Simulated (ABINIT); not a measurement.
# SnS2 (P-3m1): one start, several treatments of the self-energy, part 2 of 2

Aim: compare treatments of exchange, screening and correlation for the gap of SnS2 (P-3m1).

ABINIT 10.8.3; PBE and many-body steps on it, plane waves. Known limits of the many-body steps: not at the basis limit; no spin-orbit coupling; coarse k mesh.

So far. Step 5 (G0W0, Hybertsen-Louie plasmon pole): Against G0W0 in ABINIT (3×3×2 mesh, 219 bands, screening to 190.5 eV, Godby-Needs plasmon pole), the gap moves by −0.028 eV. Step 6 (G0W0, von der Linden-Horsch plasmon pole): Against G0W0 in ABINIT (3×3×2 mesh, 219 bands, screening to 190.5 eV, Godby-Needs plasmon pole), the gap moves by +0.091 eV.

### 7. G0W0, Engel-Farid plasmon pole

Level of this step: G0W0 on PBE, plane waves, norm-conserving pseudopotentials (ABINIT).

run.abi reads:

```
acell 3*1.0 Angstrom
rprim 
  3.645599877581 0.000000028408 0.000000000000
  -1.822799963392 3.157182091815 0.000000000000
  0.000000000000 0.000000000000 5.893400000000
ntypat 2
znucl 50 16
natom 3
typat 1 2 2
xred 
  0.000000000000 0.000000000000 0.000000000000
  0.333333333333 0.666666666667 0.252321583226
  0.666666666667 0.333333333333 0.747678416774
pp_dirpath "pseudos"
pseudos "Sn.upf, S.upf"
ecut 38
ngkpt 3 3 2
nshiftk 1
shiftk 0 0 0
kptopt 1
chksymbreak 0
istwfk *1
occopt 1
irdwfk 1
optdriver 4
nband 219
gwcalctyp 0
ecutsigx 38
symsigma 1
nkptgw 2
kptgw 
  0.0000000000 0.0000000000 0.0000000000
  0.3333333333 0.0000000000 0.5000000000
bdgw 
  15 19
  16 19
ecuteps 7
irdscr 1
ppmodel 4
indata_prefix "in"
outdata_prefix "out"
tmpdata_prefix "tmp"
```

Launch:

```
$ OMP_NUM_THREADS=1 mpirun -n 4 abinit run.abi > log
```

Numbers of over 12 decimals in the logs are rounded to 6 here.

Log:

```text
.Version 10.8.3 of ABINIT. v10.8.2 released Aug 2026.

 Symmetries : space group P-3 m 1 (#164); Bravais hP (primitive hexag.)
[... echo of the input left out ...]
== DATASET  1 ==================================================================
-   mpi_nproc: 4, omp_nthreads: 1 (-1 if OMP is not activated)

--- !DatasetInfo
iteration_state: {dtset: 1, }
dimensions: {natom: 3, nkpt: 6, mband: 219, nsppol: 1, nspinor: 1, nspden: 1, mpw: 5179, }
cutoff_energies: {ecut:  38.0, pawecutdg:  -1.0, }
[...]
Band     E0 <VxcDFT>   SigX SigC(E0)      Z dSigC/dE  Sig(E)    E-E0       E
[...]
18   6.621 -12.867  -8.978  -3.782   0.798  -0.254 -12.782   0.085   6.706
       19   9.731 -11.008  -6.284  -4.638   0.808  -0.238 -10.938   0.070   9.802

== END DATASET(S) ==============================================================
================================================================================

 -outvars: echo values of variables after computation  --------
           etotal      0.0000000000E+00
            nband         219
             nkpt           6
          spgroup         164
 [... the other variables as echoed above ...]

 Calculation completed.
```

It took 19 s on 4 MPI ranks of Intel Xeon Platinum 8259CL at 2.50GHz (Skylake/Cascade Lake), shared host; peak memory 1.1 GiB.

This step gave:

* G0W0 gap on the points computed: 2.765 eV
* starting gap on the mesh: 1.875 eV
* k of the valence top: 0, 0, 0
* k of the conduction bottom: 0.3333, 0, 0.5
* least direct G0W0 gap on the computed points: 2.795 eV

Against G0W0 in ABINIT (3×3×2 mesh, 219 bands, screening to 190.5 eV, Godby-Needs plasmon pole), the gap moves by −0.002 eV.

### 8. One-shot Hartree-Fock

This step: one-shot Hartree-Fock on PBE, plane waves, norm-conserving pseudopotentials.

run.abi: that of step 7 with these lines changed.

```diff
@@ -25,4 +25,4 @@
 optdriver 4
-nband 219
-gwcalctyp 0
+nband 21
+gwcalctyp 5
 ecutsigx 38
@@ -36,5 +36,4 @@
   16 19
-ecuteps 7
-irdscr 1
-ppmodel 4
+ixc_sigma 40
+fftgw 31
 indata_prefix "in"
```

Log:

```text
.Version 10.8.3 of ABINIT. v10.8.2 released Aug 2026.

 Symmetries : space group P-3 m 1 (#164); Bravais hP (primitive hexag.)
[... echo of the input left out ...]
== DATASET  1 ==================================================================
-   mpi_nproc: 4, omp_nthreads: 1 (-1 if OMP is not activated)

--- !DatasetInfo
iteration_state: {dtset: 1, }
dimensions: {natom: 3, nkpt: 6, mband: 21, nsppol: 1, nspinor: 1, nspden: 1, mpw: 5179, }
cutoff_energies: {ecut:  38.0, pawecutdg:  -1.0, }
[...]
Band     E0 <VxcDFT>   SigX SigC(E0)      Z dSigC/dE  Sig(E)    E-E0       E
[...]
18   6.621 -12.867  -8.978   0.000   1.000   0.000  -8.978   3.889  10.510
       19   9.731 -11.008  -6.284   0.000   1.000   0.000  -6.284   4.725  14.456

== END DATASET(S) ==============================================================
================================================================================

 -outvars: echo values of variables after computation  --------
           etotal      0.0000000000E+00
            nband          21
             nkpt           6
          spgroup         164
 [... the other variables as echoed above ...]

 Calculation completed.
```

It took 4.2 s on 4 MPI ranks; peak memory 0.49 GiB.

This step gave:

```yaml
quasiparticle_gap_on_the_points_computed: 8.329 eV
starting_gap_on_the_mesh: 1.875 eV
k_of_the_valence_top: 0, 0, 0
k_of_the_conduction_bottom: 0.3333, 0, 0.5
least_direct_quasiparticle_gap_on_the_computed_points: 8.687 eV
```

Against G0W0 in ABINIT (3×3×2 mesh, 219 bands, screening to 190.5 eV, Godby-Needs plasmon pole), the gap moves by +5.562 eV.

### 9. Screening, 3×3×2 mesh, 219 bands, screening to 190.5 eV

This step: RPA screening on PBE, plane waves, norm-conserving pseudopotentials.

run.abi: that of step 8 with these lines changed.

```diff
@@ -24,16 +24,11 @@
 irdwfk 1
-optdriver 4
-nband 21
-gwcalctyp 5
-ecutsigx 38
-symsigma 1
-nkptgw 2
-kptgw 
-  0.0000000000 0.0000000000 0.0000000000
-  0.3333333333 0.0000000000 0.5000000000
-bdgw 
-  15 19
-  16 19
-ixc_sigma 40
-fftgw 31
+optdriver 3
+nband 219
+ecuteps 7
+inclvkb 2
+awtr 1
+symchi 1
+gwcalctyp 1
+nfreqre 0
+nfreqim 16
 indata_prefix "in"
```

Log:

```text
.Version 10.8.3 of ABINIT. v10.8.2 released Aug 2026.

 Symmetries : space group P-3 m 1 (#164); Bravais hP (primitive hexag.)
[... echo of the input left out ...]
== DATASET  1 ==================================================================
-   mpi_nproc: 4, omp_nthreads: 1 (-1 if OMP is not activated)

--- !DatasetInfo
iteration_state: {dtset: 1, }
dimensions: {natom: 3, nkpt: 6, mband: 219, nsppol: 1, nspinor: 1, nspden: 1, mpw: 5179, }
cutoff_energies: {ecut:  38.0, pawecutdg:  -1.0, }
electrons: {nelect:   3.40000000E+01, charge:   0.00000000E+00, occopt:   1.00000000E+00, tsmear:   1.00000000E-02, }

 SCREENING: Calculation of the susceptibility and dielectric matrices

 Based on a program developped by R.W. Godby, V. Olevano, G. Onida, and L. Reining.
 Incorporated in ABINIT by V. Olevano, G.-M. Rignanese, and M. Torrent.
.Using double precision arithmetic ; gwpc =  8

[... cell and pseudopotentials left out ...]
--------------------------------------------------------------------------------

 ==== K-mesh for the wavefunctions ====
 Number of points in the irreducible wedge :     6
[... list of points left out ...]
 Together with 12 symmetry operations and time-reversal symmetry
 yields    18 points in the full Brillouin Zone.

 ==== Q-mesh for the screening function ====
 Number of points in the irreducible wedge :     6
[... list of points left out ...]
 Together with 12 symmetry operations and time-reversal symmetry
 yields    18 points in the full Brillouin Zone.

 setmesh: FFT mesh size selected  =    24x   24x   45
          total number of points  =        25920

 vcoul_init : cutoff-mode = AUXILIARY_FUNCTION
 q-points for optical limit:   1
     1)      0.000010    0.000020    0.000030

- screening: taking advantage of time-reversal symmetry
- Maximum band index for partially occupied states nbvw = 17
- Remaining bands to be divided among processors   nbcw = 202
- Number of bands treated by each node ~50

 Number of electrons calculated from density =   34.0000; Expected =   34.0000
 average of density, n =  0.074276
 r_s =    1.4758
 omega_plasma =   26.2893 [eV]

 calculating chi0 at frequencies [eV] :
  1    0.000000E+00    0.000000E+00
  2    0.000000E+00    5.107465E+03
  3    0.000000E+00    9.547064E+02
[...]
16    0.000000E+00    7.755887E-01
 17    0.000000E+00    1.449759E-01

--------------------------------------------------------------------------------
  q-point number  1        q = ( 0.000000, 0.000000, 0.000000) [r.l.u.]
--------------------------------------------------------------------------------
[... chi0 elements left out ...]
  [... further frequencies ...]

 No. of calculated frequencies >  15, stop printing
 For q-point:  0.000010 0.000020 0.000030
  dielectric constant =  11.4009
  dielectric constant without local fields =  13.2739

  Average fulfillment of the sum rule on Im[epsilon] for q-point    1 :     77.83  [%]
[... wings left out ...]
  q-point number  2        q = ( 0.333333, 0.000000, 0.000000) [r.l.u.]
--------------------------------------------------------------------------------
[... chi0 elements left out ...]
  [... further frequencies ...]

 No. of calculated frequencies >  15, stop printing
  Average fulfillment of the sum rule on Im[epsilon] for q-point    2 :     81.22  [%]

 [... 4 further q-points ...]
```

The job ended after 4.3 min (4 MPI ranks; peak memory 1.3 GiB; 17 min of CPU time).

Numbers from this step:

- ε∞ with local fields, on this mesh, along the program's q direction: 11.40
- the same without local fields: 13.27
- plasma frequency: 26.29 eV
- plane waves in the screening matrix: 391

### 10. G0W0, analytic continuation

This step: G0W0 on PBE, plane waves, norm-conserving pseudopotentials.

run.abi: that of step 9 with these lines changed.

```diff
@@ -24,11 +24,18 @@
 irdwfk 1
-optdriver 3
+optdriver 4
 nband 219
+gwcalctyp 1
+ecutsigx 38
+symsigma 1
+nkptgw 2
+kptgw 
+  0.0000000000 0.0000000000 0.0000000000
+  0.3333333333 0.0000000000 0.5000000000
+bdgw 
+  15 19
+  16 19
 ecuteps 7
-inclvkb 2
-awtr 1
-symchi 1
-gwcalctyp 1
-nfreqre 0
-nfreqim 16
+irdscr 1
+nomegasi 12
+omegasimax 25 eV
 indata_prefix "in"
```

Log:

```text
.Version 10.8.3 of ABINIT. v10.8.2 released Aug 2026.

 Symmetries : space group P-3 m 1 (#164); Bravais hP (primitive hexag.)
[... echo of the input left out ...]
== DATASET  1 ==================================================================
-   mpi_nproc: 4, omp_nthreads: 1 (-1 if OMP is not activated)

--- !DatasetInfo
iteration_state: {dtset: 1, }
dimensions: {natom: 3, nkpt: 6, mband: 219, nsppol: 1, nspinor: 1, nspden: 1, mpw: 5179, }
cutoff_energies: {ecut:  38.0, pawecutdg:  -1.0, }
[...]
Band     E0 <VxcDFT>   SigX SigC(E0)      Z dSigC/dE  Sig(E)    E-E0       E
[...]
19   4.048 -11.008  -6.284  -4.428   0.790  -0.265 -10.775   0.234   4.281
       19   0.000   0.000   0.000  -0.044  -0.017  -0.027  -0.040  -0.040  -0.040

== END DATASET(S) ==============================================================
================================================================================

 -outvars: echo values of variables after computation  --------
           etotal      0.0000000000E+00
            nband         219
             nkpt           6
          spgroup         164
 [... the other variables as echoed above ...]

 Calculation completed.
```

The job ended after 38 s (4 MPI ranks; peak memory 1.6 GiB; 2.5 min of CPU time).

Numbers from this step:

```
G0W0 gap on the points computed              : 2.640 eV
starting gap on the mesh                     : 1.875 eV
k of the valence top                         : 0, 0, 0
k of the conduction bottom                   : 0.3333, 0, 0.5
least direct G0W0 gap on the computed points : 2.697 eV
```

Against G0W0 in ABINIT (3×3×2 mesh, 219 bands, screening to 190.5 eV, Godby-Needs plasmon pole), the gap moves by −0.127 eV.

### 11. The runs together

Times are wall times on 4 MPI ranks of Intel Xeon Platinum 8259CL at 2.50GHz (Skylake/Cascade Lake), shared host, good to a factor of about two. A run's time includes the screening step that it read.

| run | mesh | bands | screening cutoff (eV) | DFT gap (eV) | gap on the mesh (eV) | direct (eV) | ε∞ used | time |
| --- | --- | --- | --- | --- | --- | --- | --- | --- |
| G0W0, Godby-Needs plasmon pole | 3×3×2 | 219 | 190.5 | 1.875 | 2.767 | 2.837 | 11.40 | 1.8 min |
| G0W0, Hybertsen-Louie plasmon pole | 3×3×2 | 219 | 190.5 | 1.875 | 2.739 | 2.832 | 11.40 | 1.8 min |
| G0W0, von der Linden-Horsch plasmon pole | 3×3×2 | 219 | 190.5 | 1.875 | 2.858 | 2.916 | 11.40 | 85 s |
| G0W0, Engel-Farid plasmon pole | 3×3×2 | 219 | 190.5 | 1.875 | 2.765 | 2.795 | 11.40 | 83 s |
| one-shot Hartree-Fock | 3×3×2 | - | - | 1.875 | 8.329 | 8.687 | - | 4.2 s |
| G0W0, analytic continuation | 3×3×2 | 219 | 190.5 | 1.875 | 2.640 | 2.697 | 11.40 | 4.9 min |

### 12. Summary of results

| Item | Value |
| --- | --- |
| G0W0, Godby-Needs plasmon pole | 2.767 eV |
| G0W0, Hybertsen-Louie plasmon pole | 2.739 eV |
| G0W0, von der Linden-Horsch plasmon pole | 2.858 eV |
| G0W0, Engel-Farid plasmon pole | 2.765 eV |
| one-shot Hartree-Fock | 8.329 eV |
| G0W0, analytic continuation | 2.640 eV |
| known limits | not at the basis limit; no spin-orbit coupling; coarse k mesh |

What this shows: G0W0, Hybertsen-Louie plasmon pole: −0.028 eV against G0W0, Godby-Needs plasmon pole. G0W0, von der Linden-Horsch plasmon pole: +0.091 eV against G0W0, Godby-Needs plasmon pole. G0W0, Engel-Farid plasmon pole: −0.002 eV against G0W0, Godby-Needs plasmon pole. One-shot Hartree-Fock: +5.562 eV against G0W0, Godby-Needs plasmon pole. G0W0, analytic continuation: −0.127 eV against G0W0, Godby-Needs plasmon pole. Bare exchange alone opens the gap to 8.33 eV; against G0W0, correlation takes back 5.56 eV. Bands and cutoff are finite, so the gap is not at the basis limit. The miss can reach some tenths of an eV and take either sign; the mesh is an error of its own. In the G0W0 runs levels were corrected at 2 k points alone, so a gap called «on the mesh» is the least over those, and an edge elsewhere would be missed. The 3×3×2 mesh is coarse for this cell, which bears on the long-range parts of exchange and screening. The many-body steps are scalar-relativistic: spin-orbit coupling is not in them.

[Paths, hosts, dates, memory and timing lines, banners, echoed tables and standing remarks are left out of the program output.]

[Logs are printed without paths, hosts, clocks, repeated set-up lines and the standing remarks that a program may print on its own settings, such as how far it seeks lower states.]

[Runs of the session that timed out or met a known fault of the program may be left out.]

[Hosts, paths, dates, database ids (printed as entryN), source tags and the programs' standing remarks are cut or masked in the printed files.]

[G0W0 gaps are taken among the corrected bands and points alone; a level outside them can change the order at an edge.]

[Where the unnamed code stands beside ABINIT at settings called matched, ABINIT's density can come from a denser mesh and the files from another edition; pairs whose starting gaps differed by over 0.03 eV were left out, so agreement reads better than it is.]
